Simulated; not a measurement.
# Monolayer H-MoTe2, strain -2 %: surface electronic structure, part 2 of 2

How far below the vacuum do the levels of monolayer H-MoTe2, strain -2 % lie, and where along the normal do they sit? Spin–orbit coupling is left out of the bands unless a step names it.

DFT, PBEsol, plane-wave PAW, scalar-relativistic; PAW set soft_1.

So far, gap on the k-mesh (eV): step 2 (the crystal that the slab is cut from) 0.737.

## (4) Layer-resolved bands, DOS and potential (continued)

A(k,E), total over k along the path and E. Zero: valence-band maximum.

Values in eV⁻¹, 12 rows by 16 columns, each cell a mean:
```
0.70 0.93 0.89 0.88 0.96 1.53 3.26 2.33 1.09 0.98 0.98 1.24 2.14 1.83 1.14 0.71
0.90 0.25 0.25 0.30 0.93 2.43 1.61 2.27 1.73 0.79 0.95 0.98 0.76 1.02 0.55 0.93
1.22 2.15 1.96 2.00 2.08 0.48 0.10 0.15 1.34 1.88 1.47 1.68 1.73 1.75 1.99 1.20
0.96 0.68 0.96 0.91 0.22 0.09 0.08 0.08 0.12 0.48 0.67 0.38 0.34 0.32 0.57 0.96
0.96 0.87 0.64 0.34 0.26 0.26 0.27 0.26 0.22 0.17 0.37 0.90 0.99 0.93 0.93 0.96
0.15 0.34 1.23 2.04 2.73 3.04 2.93 2.96 3.27 2.73 1.80 1.16 1.08 0.69 0.20 0.15
0.99 0.94 0.92 1.03 1.34 2.34 2.70 2.62 1.37 1.18 1.82 1.78 1.62 1.59 1.35 0.99
1.79 2.36 1.80 1.91 1.71 0.44 0.16 0.23 1.20 1.50 0.30 0.41 0.61 1.11 1.83 1.81
1.24 0.78 1.55 1.22 0.16 0.07 0.06 0.06 0.10 0.67 1.85 1.04 0.86 0.81 0.85 1.23
1.91 1.76 0.97 0.61 0.91 0.83 0.54 0.70 0.91 0.84 0.96 1.24 0.99 1.00 1.41 1.91
0.12 0.11 0.06 0.04 0.06 0.18 0.47 0.31 0.08 0.04 0.06 0.62 0.98 0.97 0.58 0.12
0.03 0.03 0.02 0.02 0.02 0.02 0.03 0.02 0.02 0.02 0.02 0.04 0.06 0.06 0.04 0.03
```
Columns: k along the path (Å⁻¹) from 0 to 2.87; rows upwards: E (eV) from -7.09 to 4.35.

A(k,E), top over k along the path and E. Zero: valence-band maximum.

Values in eV⁻¹, 12 rows by 16 columns, each cell a mean:
```
0.10 0.16 0.19 0.23 0.27 0.47 1.04 0.73 0.32 0.28 0.27 0.32 0.51 0.40 0.21 0.11
0.10 0.03 0.05 0.07 0.26 0.73 0.51 0.70 0.50 0.20 0.19 0.20 0.15 0.24 0.08 0.10
0.22 0.30 0.28 0.37 0.50 0.13 0.03 0.04 0.35 0.42 0.27 0.20 0.14 0.14 0.27 0.22
0.06 0.08 0.16 0.20 0.05 0.02 0.01 0.02 0.03 0.10 0.12 0.05 0.03 0.03 0.04 0.06
0.09 0.10 0.09 0.06 0.05 0.04 0.04 0.04 0.04 0.03 0.07 0.22 0.28 0.19 0.11 0.09
0.03 0.07 0.31 0.45 0.48 0.43 0.34 0.38 0.52 0.50 0.28 0.18 0.18 0.15 0.04 0.03
0.25 0.27 0.22 0.20 0.22 0.32 0.39 0.37 0.19 0.21 0.41 0.40 0.37 0.41 0.37 0.25
0.54 0.64 0.44 0.42 0.32 0.09 0.03 0.05 0.23 0.31 0.07 0.08 0.11 0.23 0.50 0.54
0.37 0.22 0.41 0.28 0.03 0.01 0.01 0.01 0.02 0.15 0.48 0.24 0.17 0.17 0.20 0.36
0.53 0.48 0.23 0.13 0.20 0.18 0.11 0.15 0.19 0.18 0.22 0.38 0.33 0.33 0.42 0.53
0.03 0.03 0.01 0.01 0.01 0.04 0.10 0.07 0.02 0.01 0.01 0.18 0.30 0.29 0.17 0.03
0.01 0.01 0.01 0.00 0.00 0.00 0.01 0.00 0.00 0.00 0.01 0.01 0.02 0.02 0.01 0.01
```
Columns: k along the path (Å⁻¹) from 0 to 2.87; rows upwards: E (eV) from -7.09 to 4.35.

A(k,E), middle over k along the path and E. Zero: valence-band maximum.

Ten even steps from '0' (0.00 eV⁻¹) to '9' (2.01 eV⁻¹), each cell a mean:
```
122100000000000000001134322221
000122221123442111111123321000
100000000232113210002211120001
443000012310001323321000013444
226877654100000032233344565422
554432231000000002335666654455
110012100000000000000000000011
000000000000000000000000000000
554211000000000000001111123455
001233444457775432332112100000
000000134653334676543321200000
111001212379997312221111121111
000011011431113410012222101000
111211124100000132000000111211
123332320000000002200122222211
010011000000000000122111100010
000112220000000001210000000000
111110002210001221011000000111
000000000012221000000100000000
000000000000000000000000000000
000000000000000000000000000000
000000000000000000000000000000
```
Columns: k along the path (Å⁻¹) from 0 to 2.87; rows upwards: E (eV) from -7.09 to 4.35.

Peaks of A(k,E) at the labelled points: for each region the eleven nearest the zero at most, each over 6 % of that point's highest, and the highest may be left out; weight and spread sum the levels within three half widths or 0.3 eV, so near peaks share levels. Peaks of the spectral function, the first 40 of 80 rows:

| point | weight on | E (eV) | A (1/eV) | weight near the peak | rms spread of levels (eV) |
| --- | --- | --- | --- | --- | --- |
| K | total | -4.77 | 4.129 | 2 | 0.085 |
| K | total | -4.63 | 4.161 | 2 | 0.085 |
| K | total | -4.03 | 3.404 | 1 | 0 |
| K | total | -3.17 | 3.801 | 2 | 0.113 |
| K | total | -2.95 | 3.797 | 2 | 0.113 |
| K | total | -1.85 | 3.26 | 1 | 0 |
| K | total | -0.01 | 3.229 | 1 | 0 |
| K | total | 1.31 | 3.372 | 1 | 0 |
| K | total | 1.77 | 3.37 | 1 | 0 |
| K | total | 2.77 | 3.252 | 1 | 0 |
| K | top | -4.77 | 1.085 | 0.557 | 0.085 |
| K | top | -4.63 | 1.223 | 0.557 | 0.085 |
| K | top | -4.03 | 0.977 | 0.287 | 0 |
| K | top | -3.17 | 1.384 | 0.621 | 0.11 |
| K | top | -2.95 | 0.97 | 0.621 | 0.11 |
| K | top | -1.85 | 0.814 | 0.25 | 0 |
| K | top | -0.01 | 0.291 | 0.089 | 0 |
| K | top | 1.31 | 0.153 | 0.036 | 0 |
| K | top | 1.77 | 0.728 | 0.225 | 0 |
| K | top | 2.77 | 0.342 | 0.103 | 0 |
| K | middle | -4.77 | 0.567 | 0.221 | 0.077 |
| K | middle | -4.03 | 0.523 | 0.155 | 0 |
| K | middle | -2.95 | 1.225 | 0.405 | 0.059 |
| K | middle | -1.85 | 0.763 | 0.232 | 0 |
| K | middle | -0.01 | 2.257 | 0.704 | 0 |
| K | middle | 1.31 | 2.054 | 0.621 | 0 |
| K | middle | 1.77 | 1.282 | 0.367 | 0 |
| K | middle | 2.77 | 2.044 | 0.634 | 0 |
| Γ | total | -5.23 | 3.193 | 1 | 0 |
| Γ | total | -2.01 | 3.574 | 1 | 0 |
| Γ | total | -1.59 | 6.629 | 2 | 0 |
| Γ | total | -0.75 | 8.792 | 3 | 0.033 |
| Γ | total | 3.43 | 7.068 | 4 | 0.148 |
| Γ | total | 3.71 | 7.203 | 4 | 0.148 |
| Γ | total | 4.23 | 3.723 | 1 | 0 |
| Γ | top | -5.23 | 0.688 | 0.216 | 0 |
| Γ | top | -2.01 | 1.035 | 0.317 | 0 |
| Γ | top | -1.59 | 0.458 | 0.122 | 0 |
| Γ | top | -0.73 | 0.966 | 0.336 | 0.035 |
| Γ | top | 3.43 | 2.236 | 1.297 | 0.148 |

The DOS has structure finer than the step of the table below, so its rows give means over 1 eV, whole bins alone (the curve runs from -14.7 to 6.29 eV). Peaks (eV: height): total -3.4: 5.21, -1.2: 4.90, 2.0: 5.53, 2.4: 5.02; Te 5p -3.4: 3.04, -2.8: 2.38, -1.2: 2.54, 3.7: 2.70; Mo 4d -0.7: 2.18, 1.5: 2.70, 2.0: 3.53, 2.4: 2.28; Te 5s -11.7: 1.37, -11.1: 1.79, -10.7: 2.86, -10.4: 2.73; Mo 5s -3.4: 0.223, 4.4: 0.508, 5.0: 0.486, 5.6: 0.268.

* holds the states left over by the projection beside any projected weight of its own. Table of DOS by E, zero at the valence-band maximum; means over each step; values in states/eV/cell:

| E (eV) | total | Te 5p | Mo 4d | Te 5s | Mo 5s | Mo 5p* | Te 4d |
| --- | --- | --- | --- | --- | --- | --- | --- |
| -14 | 0 | 0 | 0 | 0 | 0 | 0 | 0 |
| -13 | 0.220 | 0.00557 | 0.00165 | 0.135 | 0.0767 | 3.6e-4 | 1.4e-5 |
| -12 | 0.911 | 0.0526 | 0.0223 | 0.695 | 0.134 | 0.00715 | 1.1e-4 |
| -11 | 2.06 | 0.107 | 0.170 | 1.68 | 0.0795 | 0.0168 | 3.1e-4 |
| -10 | 0.813 | 0.0130 | 0.111 | 0.681 | 0.00319 | 0.00372 | 1.0e-4 |
| -9 | 0 | 0 | 0 | 0 | 0 | 0 | 0 |
| -8 | 0 | 0 | 0 | 0 | 0 | 0 | 0 |
| -7 | 0 | 0 | 0 | 0 | 0 | 0 | 0 |
| -6 | 0.169 | 0.123 | 0.0236 | 0.00385 | 0.0166 | 0.00222 | 5.6e-5 |
| -5 | 2.03 | 1.38 | 0.455 | 0.0614 | 0.104 | 0.0297 | 0.00110 |
| -4 | 1.51 | 0.976 | 0.413 | 0.0595 | 0.0387 | 0.0263 | 8.4e-4 |
| -3 | 2.95 | 1.76 | 0.928 | 0.140 | 0.0737 | 0.0519 | 0.00183 |
| -2 | 2.78 | 1.52 | 1.12 | 0.0802 | 0.0150 | 0.0408 | 0.00164 |
| -1 | 3.28 | 1.50 | 1.62 | 0.0474 | 0.0206 | 0.0800 | 0.00199 |
| 0 | 1.27 | 0.526 | 0.701 | 0.00419 | 0.0168 | 0.0257 | 3.1e-4 |
| 1 | 0.886 | 0.270 | 0.558 | 0.0114 | 0.0150 | 0.0317 | 3.8e-4 |
| 2 | 3.86 | 1.27 | 2.29 | 0.0901 | 0.0507 | 0.156 | 0.00183 |
| 3 | 1.35 | 0.711 | 0.496 | 0.0472 | 0.00443 | 0.0894 | 5.9e-4 |
| 4 | 2.25 | 1.05 | 0.721 | 0.0704 | 0.128 | 0.283 | 8.3e-4 |
| 5 | 1.55 | 0.0849 | 0.0474 | 0.0167 | 0.269 | 1.13 | 3.6e-4 |

This run's widths, added to any smearing of the DOS itself: Gaussian 0.2 eV, Lorentzian 0.1 eV. The intensity by binding energy, zero at the valence-band maximum; values in % of the maximum within 13 eV:

| binding energy (eV) | 21.2 eV | 100 eV | 900 eV | 1486.7 eV | 5414.7 eV |
| --- | --- | --- | --- | --- | --- |
| -1 | 1.02 | 0.979 | 1.01 | 1.00 | 0.598 |
| 0 | 34.0 | 29.5 | 32.3 | 31.1 | 16.5 |
| 1 | 76.0 | 71.1 | 74.6 | 73.3 | 42.4 |
| 2 | 58.3 | 62.1 | 60.5 | 62.1 | 41.0 |
| 3 | 55.2 | 69.1 | 61.8 | 66.8 | 50.4 |
| 4 | 18.8 | 24.7 | 21.5 | 23.7 | 18.6 |
| 5 | 35.3 | 52.4 | 43.0 | 49.0 | 41.1 |
| 6 | 1.47 | 2.28 | 1.84 | 2.11 | 1.82 |
| 7 | 0.383 | 0.617 | 0.502 | 0.564 | 0.495 |
| 8 | 0.239 | 0.525 | 0.391 | 0.453 | 0.455 |
| 9 | 0.229 | 0.854 | 0.565 | 0.688 | 0.806 |
| 10 | 2.25 | 11.9 | 7.45 | 9.24 | 11.6 |
| 11 | 7.61 | 63.5 | 37.5 | 48.3 | 64.0 |
| 12 | - | 27.6 | 15.2 | 20.3 | 28.5 |
| 13 | - | 5.43 | 2.91 | 3.91 | 5.50 |
| 14 | - | 0.391 | 0.239 | 0.302 | 0.382 |

Maxima picked by a test of local sharpness, so broad peaks and shoulders can be missing; peaks within 0.45 eV of a curve's cut are left out. Valence peaks, by row, the first 40 of 52 rows:

| photon energy (eV) | binding energy (eV) | height (% of the maximum within 13 eV) | main shell | its share (%) |
| --- | --- | --- | --- | --- |
| 21.2 | 10.49 | 16.3 | Mo 4d | 91.46 |
| 21.2 | 4.586 | 53.27 | Mo 4d | 64.25 |
| 21.2 | 3.386 | 71.26 | Mo 4d | 67.88 |
| 21.2 | 2.836 | 67.38 | Mo 4d | 72.81 |
| 21.2 | 2.286 | 66.98 | Mo 4d | 79.16 |
| 21.2 | 1.286 | 100 | Mo 4d | 80.63 |
| 21.2 | 0.7359 | 95.38 | Mo 4d | 84.77 |
| 21.2 | 0.2859 | 77.68 | Mo 4d | 85.36 |
| 100 | 12.59 | 15.36 | Te 5s | 82.52 |
| 100 | 11.69 | 48.04 | Te 5s | 88.89 |
| 100 | 11.14 | 64.5 | Te 5s | 87.82 |
| 100 | 10.59 | 100 | Te 5s | 89.06 |
| 100 | 4.736 | 71.59 | Te 5p | 66.85 |
| 100 | 3.386 | 96.08 | Te 5p | 57.06 |
| 100 | 2.836 | 77.99 | Te 5p | 56.42 |
| 100 | 2.236 | 67.7 | Te 5p | 51.07 |
| 100 | 1.686 | 85.03 | Te 5p | 54.42 |
| 100 | 1.236 | 98 | Te 5p | 47.96 |
| 100 | 0.7359 | 84.51 | Mo 4d | 55.6 |
| 100 | 0.2859 | 67.22 | Mo 4d | 57.33 |
| 900 | 11.69 | 26.93 | Te 5s | 84.71 |
| 900 | 11.09 | 37.76 | Te 5s | 80.02 |
| 900 | 10.54 | 60.98 | Te 5s | 77.82 |
| 900 | 4.636 | 61.39 | Te 5p | 50.36 |
| 900 | 3.386 | 83.22 | Mo 4d | 48.19 |
| 900 | 2.836 | 72.67 | Mo 4d | 55.97 |
| 900 | 2.286 | 67.8 | Mo 4d | 64.83 |
| 900 | 1.236 | 100 | Mo 4d | 66.63 |
| 900 | 0.7359 | 91.51 | Mo 4d | 73.25 |
| 900 | 0.2859 | 73.76 | Mo 4d | 74.53 |
| 1487 | 11.69 | 35.74 | Te 5s | 87.21 |
| 1487 | 11.14 | 48.88 | Te 5s | 84.58 |
| 1487 | 10.54 | 76.85 | Te 5s | 84.36 |
| 1487 | 4.686 | 68.15 | Te 5p | 61.83 |
| 1487 | 3.386 | 91.17 | Te 5p | 53.56 |
| 1487 | 2.836 | 76.65 | Te 5p | 51.13 |
| 1487 | 2.286 | 68.41 | Mo 4d | 53.34 |
| 1487 | 1.236 | 100 | Mo 4d | 55.32 |
| 1487 | 0.7359 | 88.4 | Mo 4d | 62.95 |
| 1487 | 0.2859 | 70.83 | Mo 4d | 64.44 |

From the valence-band maximum. Planar mean, electrostatic potential against z:

z (Å), planar mean, electrostatic potential (eV) and a bar from the least value:
```
      0.0        4.9 ##############################
      0.5        4.9 ##############################
      1.0        4.9 ##############################
      1.5        4.9 ##############################
      2.0        4.9 ##############################
      2.5        4.9 ##############################
      3.0        4.9 ##############################
      3.5        4.9 ##############################
      4.0        4.9 ##############################
      4.5        4.9 ##############################
      5.0        4.8 ##############################
      5.5        4.6 ##############################
      6.0        3.8 ############################
      6.5        0.3 #######################
      7.0       -7.2 ##########
      7.5       -6.8 ###########
      8.0       -7.8 #########
      8.5       -5.1 ##############
      9.0      -12.2 ##
      9.5      -13.4 
     10.0       -6.2 ############
     10.5       -7.2 ##########
     11.0       -7.0 ###########
     11.5       -7.4 ##########
     12.0       -1.3 ####################
     12.5        3.5 ############################
     13.0        4.5 #############################
     13.5        4.8 ##############################
     14.0        4.9 ##############################
     14.5        4.9 ##############################
     15.0        4.9 ##############################
     15.5        4.9 ##############################
     16.0        4.9 ##############################
     16.5        4.9 ##############################
     17.0        4.9 ##############################
     17.5        4.9 ##############################
     18.0        4.9 ##############################
```

Shapes are the site's partial DOS without matrix elements, which overweights lines from ligand s bands. The intensity, Mo L-beta2 by emission energy less the core level's binding energy, zero at the valence-band maximum; read off at these points:

| emission energy less the core level's binding energy (eV) | intensity, Mo L-beta2 (% of the unpolarised maximum) |
| --- | --- |
| -14.50 | 1.70 |
| -14.00 | 2.01 |
| -13.50 | 2.45 |
| -13.00 | 3.14 |
| -12.50 | 4.23 |
| -12.00 | 5.97 |
| -11.50 | 8.43 |
| -11.00 | 11.0 |
| -10.50 | 12.0 |
| -10.00 | 10.0 |
| -9.50 | 7.60 |
| -9.00 | 6.40 |
| -8.50 | 6.18 |
| -8.00 | 6.64 |
| -7.50 | 7.71 |
| -7.00 | 9.57 |
| -6.50 | 12.7 |
| -6.00 | 18.1 |
| -5.50 | 26.6 |
| -5.00 | 37.6 |
| -4.50 | 46.8 |
| -4.00 | 53.9 |
| -3.50 | 63.9 |
| -3.00 | 74.7 |
| -2.50 | 84.0 |
| -2.00 | 92.2 |
| -1.50 | 98.8 |
| -1.21 | 100.0 |
| -1.00 | 98.7 |
| -0.50 | 86.9 |
| 0.00 | 64.0 |
| 0.50 | 40.8 |
| 1.00 | 25.8 |

Sums over each group's atoms; left-over states aren't shared out by site. Site centres, by row:

| group | element | shell | occupied states | centre of occupied part (eV) | centre up to the window's top (eV) |
| --- | --- | --- | --- | --- | --- |
| layer 1 | Te | 5s | 1.795 | -10.19 | -9.284 |
| layer 1 | Te | 5p | 3.982 | -2.943 | -1.182 |
| layer 1 | Te | 4d | 0.004144 | -3.124 | -1.071 |
| layer 2 | Mo | 5s | 0.5786 | -7.873 | -1.239 |
| layer 2 | Mo | 4d | 5.573 | -2.535 | -0.4316 |
| layer 3 | Te | 5s | 1.795 | -10.19 | -9.284 |
| layer 3 | Te | 5p | 3.982 | -2.943 | -1.182 |
| layer 3 | Te | 4d | 0.004144 | -3.124 | -1.071 |

Shapes are the site's partial DOS without matrix elements, which overweights lines from ligand s bands. Emission peaks, by row:

| line | energy (eV) | height (%) |
| --- | --- | --- |
| Mo L-beta2 | -10.59 | 12.03 |
| Mo L-beta2 | -1.236 | 100 |

The spectra weight each projected shell by its atomic cross section (Dirac–Hartree–Slater) and angular factor, for unpolarised light with the analyser at 45° from the beam. Broadening, on top of any smearing of the DOS itself: a Gaussian of 0.2 eV and a Lorentzian of 0.1 eV plus 0 times the binding energy (full widths), Fermi edge at 300 K. Each atom is damped by exp[−depth/(λ cos θ)], θ = 0° from the normal, λ from the universal curve. Curves are cut 10 eV under the photon energy, above any shell that the free atom's threshold puts out of reach, or at the lower edge of the window: 11.2 eV at 21.2 eV, 14.7 eV at 100 eV, 14.7 eV at 900 eV, 14.7 eV at 1486.7 eV and 14.7 eV at 5414.7 eV. A star in tables and legends marks shells that hold the states left over by the projection (1.2 % of the filled ones), a stand-in for orbitals that the files don't project on. Dipole terms alone, which is rough above 3 keV; no background, satellites or final-state effects.

Share of each shell in the spectrum's area (%), by photon energy:

| shell | 21.2 eV | 100 eV | 900 eV | 1486.7 eV | 5414.7 eV |
| --- | --- | --- | --- | --- | --- |
| Te 5s | 0.2 | 28.1 | 17.6 | 22.1 | 38.8 |
| Te 5p | 24.0 | 39.6 | 30.8 | 38.0 | 48.4 |
| Mo 4d | 75.7 | 30.0 | 50.3 | 38.4 | 11.0 |

Regions along c: top from 10.7 to 15.1 Å, middle from 8.7 to 9.9 Å.

States with weight above 0.08 nearest the zero at K of the zone, within the window kept, -5.7 to 4.4 eV (levels that the program groups as degenerate share a row):

| E (eV) | weight, total | weight, top | weight, middle |
| --- | --- | --- | --- |
| -4.78 | 1.00 | 0.25 | 0.16 |
| -4.61 | 1.00 | 0.31 | 0.06 |
| -4.03 | 1.00 | 0.29 | 0.15 |
| -3.17 | 1.00 | 0.39 | 0.03 |
| -2.94 | 1.00 | 0.23 | 0.38 |
| -1.84 | 1.00 | 0.25 | 0.23 |
| 0.00 | 1.00 | 0.09 | 0.70 |
| 1.31 | 1.00 | 0.04 | 0.62 |
| 1.78 | 1.00 | 0.23 | 0.37 |
| 2.77 | 1.00 | 0.10 | 0.63 |

States with weight above 0.08 nearest the zero at Γ of the zone, within the window kept, -5.7 to 4.4 eV (levels that the program groups as degenerate share a row):

| E (eV) | weight, total | weight, top | weight, middle |
| --- | --- | --- | --- |
| -5.22 | 1.00 | 0.22 | 0.38 |
| -2.00 | 1.00 | 0.32 | 0.07 |
| -1.58 | 2.00 | 0.12 | 1.33 |
| -0.76 | 2.00 | 0.18 | 0.85 |
| -0.69 | 1.00 | 0.16 | 0.34 |
| 3.42 | 2.00 | 0.63 | 0.28 |
| 3.72 | 2.00 | 0.67 | 0.41 |
| 4.22 | 1.00 | 0.30 | 0.03 |

States with weight above 0.08 nearest the zero at M of the zone, within the window kept, -5.7 to 4.4 eV (levels that the program groups as degenerate share a row):

| E (eV) | weight, total | weight, top | weight, middle |
| --- | --- | --- | --- |
| -3.43 | 1.00 | 0.19 | 0.43 |
| -2.29 | 1.00 | 0.16 | 0.29 |
| -1.80 | 1.00 | 0.28 | 0.19 |
| -0.82 | 1.00 | 0.14 | 0.43 |
| -0.09 | 1.00 | 0.30 | 0.14 |
| 1.64 | 1.00 | 0.04 | 0.80 |
| 1.89 | 1.00 | 0.10 | 0.56 |
| 3.41 | 1.00 | 0.20 | 0.28 |
| 3.89 | 1.00 | 0.28 | 0.30 |
| 4.09 | 1.00 | 0.21 | 0.38 |

The largest force component on a free atom is 0.078 eV/Å. The relaxation held a dispersion term that this run leaves out, so the two needn't agree; the term doesn't enter the levels.

## (5) Summary of results

- ionisation potential: 4.89 eV
- electron affinity (Kohn–Sham): 3.68 eV

What this shows: The valence top of monolayer H-MoTe2, strain -2 % lies 4.89 eV below the vacuum and the lowest empty level 3.68 eV. The gap on the path is indirect, from K to a point between K and Γ. The scalar-relativistic gap is 0.47 eV wider than in the crystal as given, the usual direction, since the bands that disperse along the stacking narrow in few sheets; relaxation of the sheet may add to it. At 21.2 eV the valence spectrum has its highest listed peaks within 10.8 eV at 0.3 eV (Mo 4d), 0.7 eV (Mo 4d), 1.3 eV (Mo 4d), 2.8 eV (Mo 4d) and 3.4 eV (Mo 4d). At 1486.7 eV the valence spectrum has its highest listed peaks within 13 eV at 0.7 eV (Mo 4d), 1.2 eV (Mo 4d), 2.8 eV (Te 5p), 3.4 eV (Te 5p) and 10.5 eV (Te 5s). The shell named is the one with most of the intensity, cross sections included, not always the one with most states there. In the main run, from 1486.7 eV towards hard X-rays the Te 5s share grows by 17 points, as its cross section falls more slowly with photon energy than those of the shells it gains on. The strain counts from the parent's lattice, not from this functional's own. Where the k-mesh misses a band edge that the path finds, ionisation potential and affinity are moved to the path's edges (step: bands). Spin–orbit coupling is left out, which matters for the heavy atoms here. The affinity uses the Kohn–Sham gap, which is too small, so the true affinity is lower and the true ionisation potential usually higher.

Run times and hardware (Te2Mo, cutoff 420 eV), all on 4 threads of Intel Xeon at 2.50GHz (Skylake/Cascade Lake), shared host:

| run | level | atoms | k-mesh | dense mesh | wall time |
| --- | --- | --- | --- | --- | --- |
| SCF and DOS | PBEsol | 6 | 12×12×2 | 12×12×4 | 22 s |
| relaxation of atoms | PBEsol+D3(BJ) | 3 | 6×6×1 | – | 14 s |
| SCF, states at listed k-points and DOS | PBEsol | 3 | 12×12×1 | – | 21 s |

[Logs are printed without paths, hosts, clocks, repeated set-up lines and the standing remarks that a program may print on its own settings, such as how far it seeks lower states.]

[Hosts, paths, dates, database ids (printed as entryN), source tags and the programs' standing remarks are cut or masked in the printed files.]

[Maps of the electrostatic potential energy from the program leave out the sawtooth potential of an applied field or a dipole correction, so their vacuum need not be flat; work functions include it.]
